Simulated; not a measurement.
# Charge state +2 of V_O-Zn_Mg in MgO (Fm-3m)

How does the lattice of MgO (Fm-3m) respond to V_O-Zn_Mg at charge +2, and which states lie at the filling edge? The model is a cell of 54 host atoms with 1 site emptied and Zn put on another atom's site.

Method: plane-wave PAW DFT, r2SCAN; relaxation and single points of a defect supercell at fixed charge in a uniform background.

### Step 1. Set-up

The cell holds 53 atoms: 26 Mg, 26 O and 1 Zn. Its edges and angles: a = 8.925 Å, b = 8.925 Å, c = 8.925 Å, α = 60.0°, β = 60.0°, γ = 60.0°. It derives from MgO (space group Fm-3m). Nearest the centre at fractional (0.417, 0.583, 0.583): Zn34 at 1.05 Å, Mg28 at 2.35 Å, Mg32 at 2.35 Å, O12 at 2.35 Å, Mg46 at 2.35 Å, Mg50 at 2.35 Å, O29 at 2.35 Å, O16 at 2.35 Å. The cell carries charge +2.

Structure file:

```xyz
53
Lattice="0.0000 6.3112 6.3112 6.3112 0.0000 6.3112 6.3112 6.3112 0.0000" Properties=species:S:1:pos:R:3 pbc="T T T"
Mg    0.0000    0.0000    0.0000
O     2.1037    2.1037    2.1037
Mg    2.1037    2.1037    0.0000
O     4.2075    4.2075    2.1037
Mg    4.2075    4.2075    0.0000
O     6.3112    6.3112    2.1037
Mg    2.1037    0.0000    2.1037
O     4.2075    2.1037    4.2075
Mg    4.2075    2.1037    2.1037
O     6.3112    4.2075    4.2075
Mg    6.3112    4.2075    2.1037
O     8.4150    6.3112    4.2075
Mg    4.2075    0.0000    4.2075
O     6.3112    2.1037    6.3112
Mg    6.3112    2.1037    4.2075
O     8.4150    4.2075    6.3112
Mg    8.4150    4.2075    4.2075
O    10.5187    6.3112    6.3112
Mg    0.0000    2.1037    2.1037
O     2.1037    4.2075    4.2075
Mg    2.1037    4.2075    2.1037
O     4.2075    6.3112    4.2075
Mg    4.2075    6.3112    2.1037
O     6.3112    8.4150    4.2075
Mg    2.1037    2.1037    4.2075
O     4.2075    4.2075    6.3112
Mg    4.2075    4.2075    4.2075
Mg    6.3112    6.3112    4.2075
O     8.4150    8.4150    6.3112
Mg    4.2075    2.1037    6.3112
O     6.3112    4.2075    8.4150
Mg    6.3112    4.2075    6.3112
O     8.4150    6.3112    8.4150
Zn    8.4150    6.3112    6.3112
O    10.5187    8.4150    8.4150
Mg    0.0000    4.2075    4.2075
O     2.1037    6.3112    6.3112
Mg    2.1037    6.3112    4.2075
O     4.2075    8.4150    6.3112
Mg    4.2075    8.4150    4.2075
O     6.3112   10.5187    6.3112
Mg    2.1037    4.2075    6.3112
O     4.2075    6.3112    8.4150
Mg    4.2075    6.3112    6.3112
O     6.3112    8.4150    8.4150
Mg    6.3112    8.4150    6.3112
O     8.4150   10.5187    8.4150
Mg    4.2075    4.2075    8.4150
O     6.3112    6.3112   10.5187
Mg    6.3112    6.3112    8.4150
O     8.4150    8.4150   10.5187
Mg    8.4150    8.4150    8.4150
O    10.5187   10.5187   10.5187
```

The host's dielectric constants go in as inputs: 3.24 for the electrons alone, 10.37 with the ions, from a response run on this crystal (DFPT, PBEsol) at that run's own cell.

The cell's shortest repeat is 8.9 Å.

### Step 2. Relaxing the atoms, r2SCAN

Random displacements of about 0.05 Å break the site symmetry at the start, so that the relaxation can reach a distorted minimum if there is one. Forces are taken at one point at (¼, ¼, ¼). The cell holds 2 electrons fewer than the neutral one, with a uniform background that keeps it neutral on the whole.

Input file qp2.relax/input.yaml:

```yaml
crystal:
  lattice:
    - [0.0, 2.10374764, 2.10374764]
    - [2.10374764, 0.0, 2.10374764]
    - [2.10374764, 2.10374764, 0.0]
  atoms:
    - { symbol: Mg, position: [0.0, 0.0, 0.0] }
    - { symbol: O, position: [0.5, 0.5, 0.5] }
  supercell: [3, 3, 3]
  defects: [{ vacancy: 27 }, { substitution: { at: 34, symbol: Zn } }]
total_charge: 2
basis:
  ecutwfc: 500
  xc_grid: 2
hamiltonian:
  xc: r2scan
  pseudopotentials: { kind: paw, paw: { folder: soft_1 } }
kpoints:
  mp_grid: { grid: [1, 1, 1], shift: [0.25, 0.25, 0.25] }
scf:
  occupations: { method: fixed }
  max_iter: 60
output:
  forces: true
  charged_corrections:
    epsilon: 3.24
    static_epsilon: 10.37
    defect_position: [0.416667, 0.583333, 0.583333]
relax:
  f_tol: 0.02
  max_steps: 80
  random_displacement: { amplitude: 0.05, seed: 3541 }
checkpoint:
  write: "../qp2.relax.run"
  compress: false
  write_wavefunctions: true
  write_every: 100000
```

Launch:

```bash
$ dft run input.yaml --threads 4 --pin off --max-ram 15073MiB --backend cpu --events-out ev --progress --plain --runs-dir out
```

Numbers of over 12 decimals in the logs are rounded to 6 here.

Output:

```text
[... repeated set-up lines and file paths are left out, and long positions are rounded to six places ...]
Engine: dft, aarch64-unknown-linux-gnu
Pseudopotentials: kind: paw
Pseudopotential: Mg, paw, valence charge 10, recommended cutoff 500 eV (meta_gga), soft_1/Mg.paw
Pseudopotential: O, paw, valence charge 6, recommended cutoff 500 eV (meta_gga), soft_1/O.paw
Pseudopotential: Zn, paw, valence charge 12, recommended cutoff 500 eV (meta_gga), soft_1/Zn.paw
Functional definition: r2SCAN
  parameter k0 = 0.174
  parameter k1 = 0.065
  parameter a1 = 4.9479
  exchange = r2scan_x(k0 = k0, k1 = k1, a1 = a1)
  correlation = r2scan_c
Crystal: 53 atoms, lattice volume = 502.776 Å³
Basis set: ecut = 500 eV, 12675 PW (Γ), exchange–correlation on 144×144×144 points (8 copies of the dense FFT grid, shifted against one another)
Bands: 266, of which v1, the nominal top of the filled ones, is band 213 counted from 1 (212 counted from 0)
Symmetry: 1 space group operations
k-points: 1
Non-local potential: Mg, projectors of the file, l = 0: 3, l = 1: 2, l = 2: 1
Non-local potential: O, projectors of the file, l = 0: 2, l = 1: 2, l = 2: 1
Non-local potential: Zn, projectors of the file, l = 0: 2, l = 1: 2, l = 2: 3, l = 3: 1
PAW form: soft (Blöchl's): semilocal exchange-correlation on the pseudo side does not see the compensation charge
PAW frozen core: Mg, regenerated for the run's functional (the file was generated under x = pbe(κ = 0.804, μ = 0.219515), c = pbe(β = 0.066725))
PAW frozen core: O, regenerated for the run's functional (the file was generated under x = pbe(κ = 0.804, μ = 0.219515), c = pbe(β = 0.066725))
PAW frozen core: Zn, regenerated for the run's functional (the file was generated under x = pbe(κ = 0.804, μ = 0.219515), c = pbe(β = 0.066725))
PAW one-centre angular grid: Mg, 302 points (default); XC on 224 Gauss nodes
PAW one-centre angular grid: O, 302 points (default); XC on 160 Gauss nodes
PAW one-centre angular grid: Zn, 590 points (default); XC on 160 Gauss nodes
Initial density: superposition of atomic densities (chi_scale 0.1, normalization cell, long waves kept (reshape's long-wave potential 0.31 eV rms))
Initial wavefunctions: pseudopotential atomic-orbital guess
Functional: x = r2scan, c = r2scan; τ floored in thin density (d = 2e-4 eV/Å³)
SCF iter   1: F=—  HF=-68287.333874 eV  |F-HF|=—  |Δ(HF+E_count)|=         —  Δρ=9.32e-2  dr2=2.49e1  dr2_τ=1.76e0  ethr=3.10e-3  ⟨swp⟩=5.0  Hψ=763  notcnv=0  defer=50
preconditioner: auto → Resta (q_TF=auto, 2.654 Å⁻¹)  ε∞=3.1  [insulator: Δε(μ)=1.711 eV  Ē_g=16.781 eV  n_scr=168 (ndim 8)  ℏωp=24.5 eV  f_vac=0.000  ε∞_Penn≈3.1]
SCF iter   2: F=—  HF=-68291.461411 eV  |F-HF|=—  |Δ(HF+E_count)|=    4.13e0  Δρ=4.44e-2  dr2=6.60e0  dr2_τ=2.81e-1  ethr=3.10e-3  ⟨swp⟩=3.0  Hψ=478  notcnv=0  defer=50
SCF iter   3: F=—  HF=-68295.164650 eV  |F-HF|=—  |Δ(HF+E_count)|=    3.70e0  Δρ=1.70e-2  dr2=8.50e-1  dr2_τ=4.11e-2  ethr=1.55e-3  ⟨swp⟩=3.0  Hψ=478  notcnv=0  defer=50
SCF iter   4: F=—  HF=-68295.225503 eV  |F-HF|=—  |Δ(HF+E_count)|=   6.09e-2  Δρ=8.31e-3  dr2=2.05e-1  dr2_τ=5.15e-3  ethr=1.99e-4  ⟨swp⟩=3.0  Hψ=454  notcnv=0  defer=51
SCF iter   5: F=—  HF=-68295.233347 eV  |F-HF|=—  |Δ(HF+E_count)|=   7.84e-3  Δρ=1.99e-3  dr2=1.51e-2  dr2_τ=6.20e-4  ethr=4.82e-5  ⟨swp⟩=3.0  Hψ=370  notcnv=0  defer=51
SCF iter   6: F=—  HF=-68295.238710 eV  |F-HF|=—  |Δ(HF+E_count)|=   5.36e-3  Δρ=6.72e-4  dr2=1.57e-3  dr2_τ=1.72e-4  ethr=3.54e-6  ⟨swp⟩=3.0  Hψ=330  notcnv=0  defer=51
SCF iter   7: F=—  HF=-68295.240268 eV  |F-HF|=—  |Δ(HF+E_count)|=   1.56e-3  Δρ=2.95e-4  dr2=4.23e-4  dr2_τ=2.32e-5  ethr=3.69e-7  ⟨swp⟩=2.0  Hψ=329  notcnv=0  defer=51
SCF iter   8: F=—  HF=-68295.240489 eV  |F-HF|=—  |Δ(HF+E_count)|=   2.21e-4  Δρ=1.22e-4  dr2=9.48e-5  dr2_τ=3.70e-6  ethr=9.93e-8  ⟨swp⟩=2.0  Hψ=406  notcnv=0  defer=51
SCF iter   9: F=—  HF=-68295.240509 eV  |F-HF|=—  |Δ(HF+E_count)|=   1.97e-5  Δρ=4.17e-5  dr2=1.46e-5  dr2_τ=5.40e-7  ethr=2.23e-8  ⟨swp⟩=2.0  Hψ=405  notcnv=0  defer=51
SCF iter  10: F=-68295.240516 eV  HF=-68295.240517 eV  |F-HF|=1.75e-6  |Δ(HF+E_count)|=   8.58e-6  Δρ=3.21e-5  dr2=4.39e-6  dr2_τ=3.11e-7  ethr=2.35e-9  ⟨swp⟩=4.0  Hψ=745  notcnv=0
SCF 1 converged in 10 iterations: F = -68295.240516 eV  dr2 = 4.39e-6
  greatest PAW one-centre occupation: 1.000 electrons in one spin orbital (limit 2), on the Mg atom at site 51 (counted from 0), in its partial waves of l = 0
relax step   1: F+E_penalty+E_count = -68295.24051567 eV  Δ(F+E_penalty+E_count) = +0.000e0 eV  max|allowed force component| = 3.482e0 eV/Å  Δτ_max = 0.0000 Å  (10 SCF iters, dr2 threshold 1.00e-5 eV, accepted)
[... the SCF cycles and remarks between the steps are left out from here to the last step ...]
relax step   2: F+E_penalty+E_count = -68297.52946256 eV  Δ(F+E_penalty+E_count) = -2.289e0 eV  max|allowed force component| = 9.645e-1 eV/Å  Δτ_max = 0.1956 Å  (7 SCF iters, dr2 threshold 1.00e-4 eV, accepted)
relax step   3: F+E_penalty+E_count = -68298.02666909 eV  Δ(F+E_penalty+E_count) = -4.972e-1 eV  max|allowed force component| = 2.534e-1 eV/Å  Δτ_max = 0.1052 Å  (6 SCF iters, dr2 threshold 5.81e-5 eV, accepted)
relax step   4: F+E_penalty+E_count = -68298.03920502 eV  Δ(F+E_penalty+E_count) = -1.254e-2 eV  max|allowed force component| = 4.311e-2 eV/Å  Δτ_max = 0.0319 Å  (6 SCF iters, dr2 threshold 4.43e-6 eV, accepted)
SCF iter   1: F=—  HF=-68298.038986 eV  |F-HF|=—  |Δ(HF+E_count)|=         —  Δρ=3.08e-4  dr2=2.65e-4  dr2_τ=2.25e-3  ethr=1.09e-6  ⟨swp⟩=5.0  Hψ=476  notcnv=0  defer=51
SCF iter   2: F=—  HF=-68298.038987 eV  |F-HF|=—  |Δ(HF+E_count)|=   9.77e-7  Δρ=1.64e-4  dr2=7.53e-5  dr2_τ=4.00e-6  ethr=6.22e-8  ⟨swp⟩=2.0  Hψ=395  notcnv=0  defer=51
SCF iter   3: F=—  HF=-68298.039553 eV  |F-HF|=—  |Δ(HF+E_count)|=   5.66e-4  Δρ=6.61e-5  dr2=1.20e-5  dr2_τ=1.14e-6  ethr=1.77e-8  ⟨swp⟩=2.0  Hψ=423  notcnv=0  defer=49
SCF iter   4: F=—  HF=-68298.039550 eV  |F-HF|=—  |Δ(HF+E_count)|=   2.91e-6  Δρ=1.80e-5  dr2=8.55e-7  dr2_τ=9.90e-8  ethr=2.83e-9  ⟨swp⟩=2.0  Hψ=327  notcnv=0  defer=49
SCF iter   5: F=—  HF=-68298.039550 eV  |F-HF|=—  |Δ(HF+E_count)|=   3.31e-7  Δρ=7.84e-6  dr2=1.68e-7  dr2_τ=1.73e-8  ethr=2.01e-10  ⟨swp⟩=2.0  Hψ=325  notcnv=0  defer=49
SCF iter   6: F=-68298.039550 eV  HF=-68298.039550 eV  |F-HF|=5.65e-9  |Δ(HF+E_count)|=   7.58e-8  Δρ=3.08e-6  dr2=3.16e-8  dr2_τ=4.49e-9  ethr=2.35e-11  ⟨swp⟩=4.0  Hψ=801  notcnv=0
SCF 5 converged in 6 iterations: F = -68298.039550 eV  dr2 = 3.16e-8
relax step   5: F+E_penalty+E_count = -68298.03955003 eV  Δ(F+E_penalty+E_count) = -3.450e-4 eV  max|allowed force component| = 1.147e-2 eV/Å  Δτ_max = 0.0044 Å  (6 SCF iters, accepted)
NSCF: frozen V_eff on 1 k-points
the band table was solved once a step of the walk had ended and its energy, with any forces and stress, was formed, with the checks that follow a solve (1124 applications of the Hamiltonian). They found nothing against the state; [...]
iter 1 solved again at ethr=7.44e-12 eV; its pass at ethr=3.10e-3 eV (dr2=3.17e-8 eV) is discarded
SCF iter   1: F=—  HF=-68298.039550 eV  |F-HF|=—  |Δ(HF+E_count)|=         —  Δρ=3.08e-6  dr2=3.16e-8  dr2_τ=4.48e-9  ethr=7.44e-12  ⟨swp⟩=1.0  Hψ=738  notcnv=0
SCF iter   2: F=-68298.039550 eV  HF=-68298.039550 eV  |F-HF|=3.87e-9  |Δ(HF+E_count)|=   2.02e-9  Δρ=1.42e-6  dr2=6.94e-9  dr2_τ=7.66e-10  ethr=7.42e-12  ⟨swp⟩=3.0  Hψ=592  notcnv=0
SCF 6 converged in 2 iterations: F = -68298.039550 eV  dr2 = 6.94e-9
NSCF: frozen V_eff on 1 k-points
the band table was solved once a step of the walk had ended and its energy, with any forces and stress, was formed, with the checks that follow a solve (793 applications of the Hamiltonian). They found nothing against the state; [...]
SCF converged after 2 iterations
Free energy (F): -68298.039550 eV
Harris-Foulkes:  -68298.039550 eV  (|F-HF|=3.87e-9)
Internal energy: -68298.039550 eV  (E = F + TS)
E sigma→0 (E₀):  -68298.039550 eV
Fermi energy:    7.680677 eV
--- Per-component energies (eV) ---
  E_band       = -8100.437263
  E_kinetic    = 6478.826596
  E_local      = -46669.375295  (includes V_loc(G=0)·N_el)
  E_nonlocal   = 7241.305221
  E_hartree    = 15726.473982
  E_xc         = -2616.811168
  E_vxc        = -3720.468305  (∫ρ·V_xc dr)
  E_paw        = -14116.940883  (= ΣΔE_a)
  E_vpaw       = -3120.834584  (= ΣTr[D̂ρ^β])
  E_aug_tail   = 0.007024  (compensation charges beyond the density's cutoff)
  E_vtau       = 237.153542  (kinetic-family band-sum trace: ∫τ·v_τ [+ j·A + Jᵃ·Aᵃ] dr)
  E_ewald      = -34339.830531
  E_core_change = -1.694496  (= ΣΔE_core)
  E_smearing   = -0.000000  (= −TS)
  E_closure    = -0.000000  (closes the sum)
  E_deformation_potential = 36.252758  (in the stress; not in F)
  Σ components = -68298.039550   (vs F -68298.039550, Δ=0.00e0)
--- Forces (eV/Å), atoms counted from 1 ---
  atom   1  Mg    -0.00021952     0.00027697     0.00036737
  atom   2  O      0.00080305     0.00022064     0.00098648
  [... 9 atoms left out ...]
  atom  12  O     -0.00219348     0.00368936     0.00657987
  [... 3 atoms left out ...]
  atom  16  O     -0.00051644    -0.00152693    -0.01123386
  [... 8 atoms left out ...]
  atom  25  Mg     0.00230850    -0.00095324     0.00150579
  [... 2 atoms left out ...]
  atom  28  Mg     0.00142040    -0.00093453     0.00187031
  atom  29  O      0.00146960    -0.00231993    -0.00762605
  [... 2 atoms left out ...]
  atom  32  Mg     0.00212175     0.00250590    -0.00039544
  atom  33  O      0.00225768     0.00629263     0.00128482
  atom  34  Zn     0.00003524    -0.00347021     0.00326069
  [... 11 atoms left out ...]
  atom  46  Mg     0.00106035    -0.00164284     0.00110107
  [... 3 atoms left out ...]
  atom  50  Mg     0.00098141    -0.00054192    -0.00221768
  [... 3 atoms left out ...]
  max |Σ_I F_I| component: 1.29e-2 eV/Å
--- Charged-cell corrections in eV (Makov–Payne, q = +2.000 e, ε = 10.370) ---
  F (periodic)     = -68298.039550  (uncorrected; the corrections below are reported, never added to it)
  E_corr1          = +1.008752  (monopole, q²α_M/2εL)
  F Makov-Payne    = -68297.030798  (F + E_corr1; no measured alignment; for a localised charge, not one spread in a band: unchecked)
  no potential alignment in this run, which stands beside a crystal: run the host's input off dft write-host-input, and read the two finished runs by dft place-levels (neither reads a slab, a wire or a sheet, whose cell leaves a vacuum)
--- Band table (eV) ---
  k-point 0: bands = ["-67.4500", "-67.4494", "-67.4486", "-67.4481", [... 258 left out ...] "21.1207", "21.1480", "21.1492", "21.2178"]
--- Relaxed structure (5 steps of the walk, 5 accepted, 0 SCFs on fresh bases) ---
  F+E_penalty+E_count = -68298.03955003 eV   max|allowed force component| = 1.147e-2 eV/Å
  atoms:
    - { symbol: Mg, position: [0.000462, 0.001015, 2.5781447593760777e-5] }
    - { symbol: O, position: [0.166881, 0.167139, 0.166156] }
    [... 9 atoms left out ...]
    - { symbol: O, position: [0.171700, 0.499392, 0.828428] }
    [... 3 atoms left out ...]
    - { symbol: O, position: [0.171916, 0.829382, 0.498393] }
    [... 8 atoms left out ...]
    - { symbol: Mg, position: [0.333711, 0.333706, 0.000697] }
    [... 2 atoms left out ...]
    - { symbol: Mg, position: [0.319683, 0.320231, 0.680730] }
    - { symbol: O, position: [0.502323, 0.499653, 0.828292] }
    [... 2 atoms left out ...]
    - { symbol: Mg, position: [0.319708, 0.681697, 0.319264] }
    - { symbol: O, position: [0.502244, 0.829370, 0.498580] }
    - { symbol: Zn, position: [0.322044, 0.679176, 0.678329] }
    [... 11 atoms left out ...]
    - { symbol: Mg, position: [0.681228, 0.320266, 0.680737] }
    [... 3 atoms left out ...]
    - { symbol: Mg, position: [0.681213, 0.681728, 0.319313] }
    [... 3 atoms left out ...]
```

Wall time 62 s (4 threads of Arm Neoverse V2, shared host); peak memory 1.5 GiB.

The steps of the relaxation:

```
step  energy less that of the first step (eV)  largest force component (eV/Å)
   1                                   0.0000                          3.4821
   2                                  -2.2889                          0.9645
   3                                  -2.7862                          0.2534
   4                                  -2.7987                          0.0431
   5                                  -2.7990                          0.0115
```

The atoms that moved most (Å, from the sites as typed, ahead of the random displacement, the mean shift of all atoms taken out):

```
atom      dx      dy      dz  length
Mg44  -0.180   0.000   0.000   0.180
Mg28   0.003   0.000  -0.178   0.178
Mg32   0.003  -0.178   0.000   0.178
Mg46   0.003   0.178   0.000   0.178
Mg50   0.003   0.000   0.178   0.178
Zn34   0.149  -0.001  -0.002   0.149
 O22   0.043   0.000   0.043   0.061
 O26   0.043   0.043   0.000   0.061
```

The largest force component ends at 0.0115 eV/Å, within the tolerance of 0.02 eV/Å. The energy fell by 2.80 eV, counted from the randomly displaced start.

Neighbours of the ideal centre at the end:

```
atom  distance (Å)
Zn34         1.204
 O12         2.312
 O16         2.316
 O29         2.322
 O33         2.327
Mg28         2.502
Mg32         2.507
Mg46         2.512
Mg50         2.518
```

(Continued in part 2 of 2.)

[Logs are printed without paths, hosts, clocks, repeated set-up lines and the standing remarks that a program may print on its own settings, such as how far it seeks lower states.]

[Hosts, paths, dates, database ids (printed as entryN), source tags and the programs' standing remarks are cut or masked in the printed files.]

[A defect's name tells the site on which it was built; relaxed atoms can leave that site.]

[For some hosts the program warned that the k-mesh of the response run may be too coarse for force constants and the static dielectric constant; such warnings are not shown here.]
